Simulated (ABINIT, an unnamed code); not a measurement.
# A GW chain in ABINIT: Te2W (P6_3/mmc), part 2 of 2

Wanted: ground state, empty states, screening and self-energy for Te2W (P6_3/mmc).

ABINIT 10.8.3; PBEsol and many-body steps on it, plane waves. Known limits of the many-body steps: not at the basis limit; mesh may overstate the screening; no spin-orbit coupling; coarse k mesh.

So far. Step 2 (Ground state): The gap is direct, at (0.333, 0.333, 0.000). Step 3 (Empty states on the mesh, 3×3×1 mesh, 228 bands): On this mesh the gap is 0.940 eV.

### Step 4. Screening, 3×3×1 mesh, 208 bands, screening to 119.7 eV

The RPA dielectric matrix is built and inverted for each q.

This step: RPA screening on PBEsol, plane waves, norm-conserving pseudopotentials.

run.abi reads:

```
acell 3*1.0 Angstrom
rprim 
  3.561546647824 -0.000000000006 0.000000000000
  -1.780773323907 3.084389873782 0.000000000000
  0.000000000000 0.000000000000 14.847225700000
ntypat 2
znucl 52 74
natom 6
typat 1 1 1 1 2 2
xred 
  0.333333333333 0.666666666667 0.870815100000
  0.666666666667 0.333333333333 0.129184900000
  0.666666666667 0.333333333333 0.370815100000
  0.333333333333 0.666666666667 0.629184900000
  0.333333333333 0.666666666667 0.250000000000
  0.666666666667 0.333333333333 0.750000000000
pp_dirpath "pseudos"
pseudos "Te.upf, W.upf"
ecut 58
ngkpt 3 3 1
nshiftk 1
shiftk 0 0 0
kptopt 1
chksymbreak 0
istwfk *1
occopt 1
irdwfk 1
optdriver 3
nband 208
ecuteps 4.4
inclvkb 2
awtr 1
symchi 1
indata_prefix "in"
outdata_prefix "out"
tmpdata_prefix "tmp"
```

The run is started by

```bash
> OMP_NUM_THREADS=1 mpirun -n 8 abinit run.abi > log
```

Numbers of over 12 decimals in the logs are rounded to 6 here.

The log of the run:

```text
.Version 10.8.3 of ABINIT. v10.8.2 released Aug 2026.

 Symmetries : space group P6_3/m m c (#194); Bravais hP (primitive hexag.)
[... echo of the input left out ...]
== DATASET  1 ==================================================================
-   mpi_nproc: 8, omp_nthreads: 1 (-1 if OMP is not activated)

--- !DatasetInfo
iteration_state: {dtset: 1, }
dimensions: {natom: 6, nkpt: 3, mband: 208, nsppol: 1, nspinor: 1, nspden: 1, mpw: 23257, }
cutoff_energies: {ecut:  58.0, pawecutdg:  -1.0, }
electrons: {nelect:   1.24000000E+02, charge:   0.00000000E+00, occopt:   1.00000000E+00, tsmear:   1.00000000E-02, }

 SCREENING: Calculation of the susceptibility and dielectric matrices

 Based on a program developped by R.W. Godby, V. Olevano, G. Onida, and L. Reining.
 Incorporated in ABINIT by V. Olevano, G.-M. Rignanese, and M. Torrent.
.Using double precision arithmetic ; gwpc =  8

[... cell and pseudopotentials left out ...]
--------------------------------------------------------------------------------

 ==== K-mesh for the wavefunctions ====
 Number of points in the irreducible wedge :     3
[... list of points left out ...]
 Together with 24 symmetry operations and time-reversal symmetry
 yields     9 points in the full Brillouin Zone.

 ==== Q-mesh for the screening function ====
 Number of points in the irreducible wedge :     3
[... list of points left out ...]
 Together with 24 symmetry operations and time-reversal symmetry
 yields     9 points in the full Brillouin Zone.

 setmesh: FFT mesh size selected  =    30x   30x  128
          total number of points  =       115200

 vcoul_init : cutoff-mode = AUXILIARY_FUNCTION
 q-points for optical limit:   1
     1)      0.000010    0.000020    0.000030

- screening: taking advantage of time-reversal symmetry
- Maximum band index for partially occupied states nbvw = 62
- Remaining bands to be divided among processors   nbcw = 146
- Number of bands treated by each node ~18

 Number of electrons calculated from density =  124.0000; Expected =  124.0000
 average of density, n =  0.112661
 r_s =    1.2844
 omega_plasma =   32.3774 [eV]

 calculating chi0 at frequencies [eV] :
  1    0.000000E+00    0.000000E+00
  2    0.000000E+00    3.237737E+01

--------------------------------------------------------------------------------
  q-point number  1        q = ( 0.000000, 0.000000, 0.000000) [r.l.u.]
--------------------------------------------------------------------------------
[... chi0 elements left out ...]
 For q-point:  0.000010 0.000020 0.000030
  dielectric constant =  27.6093
  dielectric constant without local fields =  32.0582

  Average fulfillment of the sum rule on Im[epsilon] for q-point    1 :     55.03  [%]
[... wings left out ...]
  q-point number  2        q = ( 0.333333, 0.000000, 0.000000) [r.l.u.]
--------------------------------------------------------------------------------
[... chi0 elements left out ...]
  Average fulfillment of the sum rule on Im[epsilon] for q-point    2 :     51.19  [%]

 [... 1 further q-points ...]
```

This step gave:

| Item | Value |
| --- | --- |
| ε∞ with local fields, on this mesh, along the program's q direction | 27.61 |
| the same without local fields | 32.06 |
| plasma frequency | 32.38 eV |
| plane waves in the screening matrix | 501 |

Local fields lower ε∞ by 14 %. On a Γ-centred mesh this coarse the value itself is usually too large, while a short band sum pulls it down.

### Step 5. Self-energy, 3×3×1 mesh, 208 bands, screening to 119.7 eV

The self-energy is evaluated for the states that the input lists, and the levels follow from it, in one-shot runs by the linearised quasiparticle equation.

This step: G0W0 on PBEsol, plane waves, norm-conserving pseudopotentials.

Edit run.abi of step 4 so:

```diff
@@ -27,8 +27,17 @@
 irdwfk 1
-optdriver 3
+optdriver 4
 nband 208
+gwcalctyp 0
+ecutsigx 58
+symsigma 1
+nkptgw 2
+kptgw 
+  0.3333333333 0.3333333333 0.0000000000
+  0.0000000000 0.0000000000 0.0000000000
+bdgw 
+  61 64
+  61 64
 ecuteps 4.4
-inclvkb 2
-awtr 1
-symchi 1
+irdscr 1
+ppmodel 1
 indata_prefix "in"
```

The log of the run:

```text
.Version 10.8.3 of ABINIT. v10.8.2 released Aug 2026.

 Symmetries : space group P6_3/m m c (#194); Bravais hP (primitive hexag.)
[... echo of the input left out ...]
== DATASET  1 ==================================================================
-   mpi_nproc: 8, omp_nthreads: 1 (-1 if OMP is not activated)

--- !DatasetInfo
iteration_state: {dtset: 1, }
dimensions: {natom: 6, nkpt: 3, mband: 208, nsppol: 1, nspinor: 1, nspden: 1, mpw: 23257, }
cutoff_energies: {ecut:  58.0, pawecutdg:  -1.0, }
electrons: {nelect:   1.24000000E+02, charge:   0.00000000E+00, occopt:   1.00000000E+00, tsmear:   1.00000000E-02, }

 SIGMA: Calculation of the GW corrections

 Based on a program developped by R.W. Godby, V. Olevano, G. Onida, and L. Reining.
 Incorporated in ABINIT by V. Olevano, G.-M. Rignanese, and M. Torrent.
.Using double precision arithmetic ; gwpc =  8

[... cell and pseudopotentials left out ...]
--------------------------------------------------------------------------------

 ==== K-mesh for the wavefunctions ====
 Number of points in the irreducible wedge :     3
[... list of points left out ...]
 Together with 24 symmetry operations and time-reversal symmetry
 yields     9 points in the full Brillouin Zone.

 ==== Q-mesh for screening function ====
 Number of points in the irreducible wedge :     3
[... list of points left out ...]
 Together with 24 symmetry operations and time-reversal symmetry
 yields     9 points in the full Brillouin Zone.

 vcoul_init : cutoff-mode = AUXILIARY_FUNCTION
 q-points for optical limit:   1
     1)      0.000010    0.000020    0.000030
 setmesh: FFT mesh size selected  =    40x   40x  200
          total number of points  =       320000

 Number of electrons calculated from density =  124.0000; Expected =  124.0000
 average of density, n =  0.112661
 r_s =    1.2844
 omega_plasma =   32.3774 [eV]

 === KS Band Gaps ===
  >>>> For spin  1
   Minimum direct gap =   0.9400 [eV], located at k-point      :   0.3333  0.3333  0.0000
   Fundamental gap    =   0.9400 [eV], Top of valence bands at :   0.3333  0.3333  0.0000
                                       Bottom of conduction at :   0.3333  0.3333  0.0000
 SIGMA fundamental parameters:
 PLASMON POLE MODEL  1
 number of plane-waves for SigmaX                23257
 number of plane-waves for SigmaC and W            501
 number of plane-waves for wavefunctions         23257
 number of bands                                   208
 number of independent spin polarizations            1
 number of spinorial components                      1
 number of k-points in IBZ                           3
 number of q-points in IBZ                           3
 number of symmetry operations                      24
 number of k-points in BZ                            9
 number of q-points in BZ                            9
 number of frequencies for dSigma/dE                 9
 frequency step for dSigma/dE [eV]                0.25
 number of omega for Sigma on real axis              0
 max omega for Sigma on real axis  [eV]           0.00
 zcut for avoiding poles [eV]                     0.10

 EPSILON^-1 parameters (SCR file):
 dimension of the eps^-1 matrix on file            501
 dimension of the eps^-1 matrix used               501
 number of plane-waves for wavefunctions         23257
 number of bands                                   208
 number of q-points in IBZ                           3
 number of frequencies                               2
 number of real frequencies                          1
 number of imag frequencies                          1

 matrix elements of self-energy operator (all in [eV])

 Perturbative Calculation

--- !SelfEnergy_ee
iteration_state: {dtset: 1, }
kpoint     : [   0.333,    0.333,    0.000, ]
spin       : 1
KS_gap     :    0.940
QP_gap     :    1.434
Delta_QP_KS:    0.494
data: !SigmaeeData |
     Band     E0 <VxcDFT>   SigX SigC(E0)      Z dSigC/dE  Sig(E)    E-E0       E
       61   8.948 -14.528 -15.378   1.178   0.781  -0.281 -14.272   0.256   9.204
       62   9.103 -15.065 -15.833   1.170   0.780  -0.282 -14.752   0.313   9.416
       63  10.043 -15.599 -10.654  -3.905   0.776  -0.289 -14.792   0.808  10.851
       64  10.043 -15.599 -10.654  -3.905   0.776  -0.289 -14.792   0.808  10.851

--- !SelfEnergy_ee
iteration_state: {dtset: 1, }
kpoint     : [   0.000,    0.000,    0.000, ]
spin       : 1
KS_gap     :    3.036
QP_gap     :    3.361
Delta_QP_KS:    0.325
data: !SigmaeeData |
     Band     E0 <VxcDFT>   SigX SigC(E0)      Z dSigC/dE  Sig(E)    E-E0       E
       61   8.254 -13.941 -14.741   1.047   0.783  -0.277 -13.747   0.194   8.448
       62   9.023 -15.250 -15.613   0.809   0.782  -0.278 -14.901   0.349   9.372
       63  12.059 -14.800 -10.363  -3.590   0.795  -0.257 -14.126   0.674  12.733
       64  12.059 -14.800 -10.363  -3.590   0.795  -0.257 -14.126   0.674  12.733

== END DATASET(S) ==============================================================
================================================================================

 -outvars: echo values of variables after computation  --------
           etotal      0.0000000000E+00
            nband         208
             nkpt           3
          spgroup         194
 [... the other variables as echoed above ...]

 Calculation completed.
```

This step gave:

```
G0W0 gap on the points computed              : 1.435 eV
starting gap on the mesh                     : 0.9402 eV
k of the valence top                         : 0.3333, 0.3333, 0
k of the conduction bottom                   : 0.3333, 0.3333, 0
Z at the valence top                         : 0.78
Z at the conduction bottom                   : 0.776
least direct G0W0 gap on the computed points : 1.435 eV
```

The gap on the mesh goes from 0.94 eV to 1.44 eV, a correction of +0.49 eV.

Limits: finite bands, cutoff and mesh; no spin-orbit coupling; coarse k mesh. v1 is the top filled band, c1 the lowest empty one. The levels before and after the correction (eV, zero at the valence-band top of each column):

```
           conduction bottom  valence top
Kohn-Sham               0.94         0.00
     G0W0               1.44         0.00
```

```
                           level  energy (eV)
Kohn-Sham     (0.333 0.333 0) v2       -0.156
Kohn-Sham     (0.333 0.333 0) v1        0.000
Kohn-Sham  (0.333 0.333 0) c1-c2        0.940
     G0W0     (0.333 0.333 0) v2       -0.212
     G0W0     (0.333 0.333 0) v1        0.000
     G0W0  (0.333 0.333 0) c1-c2        1.435
```

### Step 7. Results

| Item | Value |
| --- | --- |
| PBEsol gap | 0.94 eV, direct |
| G0W0 gap on the mesh | 1.44 eV |
| GW settings | 3×3×1 mesh, 208 bands, screening to 119.7 eV, Godby-Needs plasmon pole |
| known limits | not at the basis limit; mesh may overstate the screening; no spin-orbit coupling; coarse k mesh |

In words: G0W0 moves the gap on the mesh from 0.94 eV to 1.44 eV (+0.49 eV), with Z of 0.78 and 0.78 at the edges. Local fields lower the RPA ε∞ on this mesh from 32.06 to 27.61; a Γ-centred mesh this coarse tends to raise both, most where the direct gap is narrow, while a short band sum lowers them. Only 2 of the mesh's irreducible points were corrected, so a valley elsewhere could overtake. Bands and cutoff are finite, so the gap is not at the basis limit. The miss can reach some tenths of an eV and take either sign; the mesh is an error of its own. In the G0W0 run levels were corrected at 2 k points alone, so a gap called «on the mesh» is the least over those, and an edge elsewhere would be missed. The 3×3×1 mesh is coarse for this cell, which bears on the long-range parts of exchange and screening. The RPA ε∞ on this mesh reaches over 25; with a narrow direct gap a coarse mesh can overstate it, and the correction is then too small. The many-body steps are scalar-relativistic: spin-orbit coupling is not in them.

[Paths, hosts, dates, memory and timing lines, banners, echoed tables and standing remarks are left out of the program output.]

[Logs are printed without paths, hosts, clocks, repeated set-up lines and the standing remarks that a program may print on its own settings, such as how far it seeks lower states.]

[Runs of the session that timed out or met a known fault of the program may be left out.]

[Hosts, paths, dates, database ids (printed as entryN), source tags and the programs' standing remarks are cut or masked in the printed files.]

[G0W0 gaps are taken among the corrected bands and points alone; a level outside them can change the order at an edge.]

[Where the unnamed code stands beside ABINIT at settings called matched, ABINIT's density can come from a denser mesh and the files from another edition; pairs whose starting gaps differed by over 0.03 eV were left out, so agreement reads better than it is.]
